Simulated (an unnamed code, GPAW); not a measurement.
## SnSe (model structure) sheet: optical absorption

Wanted: the polarisability per area and the absorbance of a SnSe (model structure) sheet. The cell was made here by substitution or stacking, whether or not such a phase is known. The cell is first relaxed with the unnamed code.

Main program and level: GPAW 26.7.0; DFT, revPBE, plane-wave PAW (GPAW data sets), scalar-relativistic, RPA, optical limit.

Report form: the programs' logs are mostly left out.

## Step 1: Set-up

The cell holds 4 atoms: 2 Sn and 2 Se. Cell: a = 4.692 Å, b = 4.092 Å, c = 29.764 Å, α = 90.0°, β = 90.0°, γ = 90.0°. All Ge replaced by Sn in a single layer of GeSe. Vacuum lies along c. The height across the vacuum is the one that the program set for its solve, not the one typed.

## Step 2: Relaxation

The structure was built or cut out here, so it is relaxed before any spectrum is computed.

This step: DFT, revPBE, plane-wave PAW, default files, scalar-relativistic, relaxation (unnamed code).

The input, input.yaml:

```yaml
crystal:
  lattice:
    - [4.692075, 0.0, 0.0]
    - [0.0, 4.092175, 0.0]
    - [0.0, 0.0, 18.78382]
  atoms:
    - { symbol: Sn, position: [0.891, 0.0, 0.57938127] }
    - { symbol: Sn, position: [0.391, 0.5, 0.42061873] }
    - { symbol: Se, position: [0.0, 0.0, 0.43723341] }
    - { symbol: Se, position: [0.5, 0.5, 0.56276659] }
  periodic: [true, true, false]
kpoints:
  mp_grid: { grid: [5, 6, 1] }
scf:
  occupations: { method: fermi_dirac, width: 0.05 }
hamiltonian:
  xc: revpbe
output:
  forces: true
  stress: true
  write_density: true
  write_potential: true
  elf: true
  volumetric_format: npy
relax:
  f_tol: 0.02
  max_steps: 50
  cell: {}
```

Run with:

```console
dft run input.yaml --threads 1 --pin off --max-ram 4096MiB --backend cpu --events-out ev --progress --plain --runs-dir out
```

The job ended after 3.6 min (1 thread of Arm Neoverse V1, shared host; peak memory 0.69 GiB).

With the open boundary the program solves in a cell lengthened to 29.8 Å along the normal; volumes below are of that cell.

The steps of the relaxation:

```tsv
step	energy less that of the first step (eV)	largest force component (eV/Å)	volume (Å³)
1	0.0000	0.2489	571.50
2	-0.0461	0.2695	589.15
3	-0.0362	0.2151	597.51
4	-0.0635	0.0811	601.71
5	-0.0702	0.0277	597.73
6	-0.0756	0.0055	587.17
7	-0.0763	0.0040	585.73
8*	-0.0768	0.0041	585.73
```

Relaxation steps marked * repeat the geometry before them on a plane-wave basis chosen anew for their cell, so energy and pressure can jump there. Relaxation step 3 was tried and not accepted.

Forces are held to the 4 operations that the run works with; a distortion that breaks them can't arise in this run.

```tsv
cell as run	before	after	change
a (Å)	4.692	4.584	-2.3 %
b (Å)	4.092	4.293	+4.9 %
```

The atoms that moved most (Å, along periodic axes as changes of fractional coordinates times the final cell, across vacuum about the mean position):

```tsv
atom	dx	dy	dz	length
Se3	-0.063	0.000	-0.138	0.151
Se4	-0.063	0.000	0.138	0.151
Sn2	0.063	0.000	0.093	0.112
Sn1	0.063	0.000	-0.093	0.112
```

The relaxed structure:

```
Sn Se
1.0
     4.58429    0.00000    0.00000
     0.00000    4.29269    0.00000
     0.00000    0.00000   29.76433
Sn Se
2 2
Direct
  0.90474 0.00000 0.36253
  0.40474 0.50000 0.26855
  0.98626 0.00000 0.27130
  0.48626 0.50000 0.35978
```

The relaxation ends with a largest force component of 0.0041 eV/Å.

## Step 3: Ground state

First the ground state: is it a metal or has it a gap?

This step: DFT, revPBE, plane-wave PAW (GPAW data sets), scalar-relativistic, ground state (GPAW 26.7.0).

The cell differs from the one that the last finished run ended in (c 29.764 → 18.784 Å).

The input, gs.py:

```python
from ase import Atoms
from ase.dft.bandgap import bandgap
from gpaw import GPAW, PW, FermiDirac

atoms = Atoms(['Sn', 'Sn', 'Se', 'Se'],
              cell=[[4.584294887000, 0.000000000000, 0.000000000000],
                    [0.000000000000, 4.292687214800, 0.000000000000],
                    [0.000000000000, 0.000000000000, 18.783820000000]],
              scaled_positions=[[0.904736547900, 0.000000000000, 0.574455040400],
                                [0.404736547900, 0.500000000000, 0.425544959600],
                                [0.986263452100, 0.000000000000, 0.429899567300],
                                [0.486263452100, 0.500000000000, 0.570100432700]],
              pbc=[True, True, False])
atoms.calc = GPAW(mode=PW(400), xc='revPBE', kpts={'size': (5, 5, 1), 'gamma': True},
                  occupations=FermiDirac(0.05), maxiter=150, txt='gs.txt')
print('energy (eV)', atoms.get_potential_energy())
print('Fermi level (eV)', atoms.calc.get_fermi_level())
print('valence electrons', atoms.calc.get_number_of_electrons())
print('gap (eV)', bandgap(atoms.calc, output=None)[0])
print('direct gap (eV)', bandgap(atoms.calc, direct=True, output=None)[0])
atoms.calc.write('gs.gpw')
```

Run with:

```console
OMP_NUM_THREADS=1 python gs.py
```

This step gave:

```
energy                 : -15.38 eV
Fermi energy           : -0.8927 eV
gap on the k-mesh      : 1.184 eV
direct gap on the mesh : 1.219 eV
electrons              : 40
```

There is a gap, 1.18 eV on this mesh (points off the mesh can give less), so no carriers' term is needed.

## Step 4: Bands for the response

At the fixed density, many empty bands are solved on the mesh of the response, since the spectrum sums over them.

This step: DFT, revPBE, plane-wave PAW (GPAW data sets), scalar-relativistic, bands at fixed density (GPAW 26.7.0).

The input, nscf.py:

```python
from ase.dft.bandgap import bandgap
from gpaw import GPAW, FermiDirac

calc = GPAW('gs.gpw').fixed_density(kpts={'size': (12, 13, 1), 'gamma': True}, nbands=81, convergence={'bands': 75},
                                    occupations=FermiDirac(0.001), txt='nscf.txt')
print('gap (eV)', bandgap(calc, output=None)[0])
print('direct gap (eV)', bandgap(calc, direct=True, output=None)[0])
print('top band over the Fermi level (eV)', min(calc.get_eigenvalues(kpt=k)[74] for k in range(len(calc.get_ibz_k_points()))) - calc.get_fermi_level())
calc.write('full.gpw', mode='all')
```

Run with:

```console
OMP_NUM_THREADS=1 python nscf.py
```

This step gave:

* gap on the k-mesh: 1.215 eV
* direct gap on the mesh: 1.215 eV

## Step 5: Dielectric function, RPA

Transitions between filled and empty bands, summed over the zone, give the optical response, so mesh, band count and broadening shape it.

The induced potential is part of this response.

This step: DFT, revPBE, plane-wave PAW (GPAW data sets), scalar-relativistic, RPA, optical limit (GPAW 26.7.0).

The input, df.py:

```python
from gpaw.response.df import DielectricFunction

df = DielectricFunction('full.gpw', frequencies={'type': 'nonlinear', 'domega0': 0.03, 'omega2': 8},
                        ecut=30,
                        eta=0.1,
                        nbands=75,
                        truncation='2D',
                        txt='df.txt')
for direction in ['x', 'y', 'z']:
    df.get_polarizability(xc='RPA', direction=direction, filename=f'df_{direction}.csv')
```

Run with:

```console
OMP_NUM_THREADS=1 python df.py
```

Read-outs, printed or worked out from the files:

| Item | Value |
| --- | --- |
| static polarisability along x | 7.029 Å |

The absorbance of the free sheet has structure finer than the step of the table below, so its rows give means over 0.5 eV, whole bins alone (the curve runs from 0 to 15.9 eV). Peaks (eV: height): E ∥ x 2.21: 16.1, 2.78: 16.1, 3.22: 16.1, 7.91: 6.86; E ∥ y 2.21: 19.2, 2.82: 18.3, 7.91: 6.81.

Sum at mesh points, not converged in k; values under the direct gap are tails of Lorentzian lines. The absorbance of the free sheet by photon energy; means over each step:

```tsv
photon energy (eV)	E ∥ x (%)	E ∥ y (%)
0.5	0.0623	0.0496
1.0	1.03	0.308
1.5	3.17	3.81
2.0	9.99	11.8
2.5	14.4	15.6
3.0	14.9	15.4
3.5	13.2	12.9
4.0	9.15	9.47
4.5	8.30	8.21
5.0	6.40	6.73
5.5	5.57	6.10
6.0	5.43	6.22
6.5	5.05	5.67
7.0	5.20	5.16
7.5	4.46	4.70
8.0	6.08	6.04
8.5	5.73	6.08
9.0	5.38	5.33
9.5	4.70	4.21
10.0	4.96	4.02
10.5	4.97	3.90
11.0	4.86	3.97
11.5	4.54	3.89
12.0	4.17	3.63
12.5	3.32	3.03
13.0	2.97	2.55
13.5	2.37	2.19
14.0	2.15	2.00
14.5	2.02	2.03
15.0	1.85	1.82
15.5	1.87	1.85
```

The Im polarisability per area has structure finer than the step of the table below, so its rows give means over 0.5 eV, whole bins alone (the curve runs from 0 to 15.9 eV). Peaks (eV: height): E ∥ x 1.21: 3.90, 2.21: 13.8, 2.59: 11.2; E ∥ y 2.21: 17.2, 2.82: 12.6; E ∥ z 7.97: 0.283.

Sum at mesh points, not converged in k; values under the direct gap are tails of Lorentzian lines. Im polarisability per area against photon energy; means over each step:

```tsv
photon energy (eV)	E ∥ x (Å)	E ∥ y (Å)	E ∥ z (Å)
0.5	0.175	0.141	3.0e-4
1.0	1.49	0.462	6.4e-4
1.5	3.36	4.00	0.00131
2.0	8.74	10.6	0.00312
2.5	10.7	11.8	0.00825
3.0	9.27	9.75	0.0155
3.5	7.03	6.77	0.0172
4.0	3.98	4.14	0.0202
4.5	3.17	3.14	0.0258
5.0	2.16	2.28	0.0371
5.5	1.69	1.86	0.0507
6.0	1.50	1.74	0.0535
6.5	1.29	1.46	0.0621
7.0	1.23	1.22	0.0751
7.5	0.979	1.03	0.161
8.0	1.27	1.27	0.251
8.5	1.12	1.20	0.137
9.0	0.995	0.986	0.166
9.5	0.816	0.728	0.141
10.0	0.821	0.659	0.150
10.5	0.783	0.608	0.201
11.0	0.731	0.591	0.229
11.5	0.650	0.553	0.262
12.0	0.570	0.494	0.331
12.5	0.433	0.394	0.357
13.0	0.371	0.316	0.401
13.5	0.282	0.261	0.522
14.0	0.247	0.229	0.658
14.5	0.224	0.225	0.809
15.0	0.198	0.195	1.00
15.5	0.193	0.191	1.14
```

## Step 6: Outcome

```
static polarisability along x : 7.03 Å
```

At this level (revPBE, RPA) the SnSe sheet has a static in-plane polarisability of 7.03 Å and absorbs 15.7 % of green light at normal incidence (E ∥ x). On the mesh the gap is 1.22 eV and the least direct gap 1.22 eV. Excitons and phonon-assisted transitions are missing; revPBE gaps are as a rule too small, which pulls the onset down and the polarisability up. Spin-orbit coupling is left out although heavy atoms are present. The curves end at 16 eV, about where the summed bands run out. GPAW gives the polarisability directly, with the Coulomb interaction cut off across the sheet. The sum runs over mesh points 0.11 Å⁻¹ apart with no interpolation, so peaks are partly noise of the mesh; over so small a direct gap single mesh points weigh heavily, so ε∞, n and their changes from run to run can be far off.

[Machine, clock and banner lines and Python warnings are left out of the logs.]

[Logs are printed without paths, hosts, clocks, repeated set-up lines and the standing remarks that a program may print on its own settings, such as how far it seeks lower states.]

[Hosts, paths, dates, database ids (printed as entryN), source tags and the programs' standing remarks are cut or masked in the printed files.]
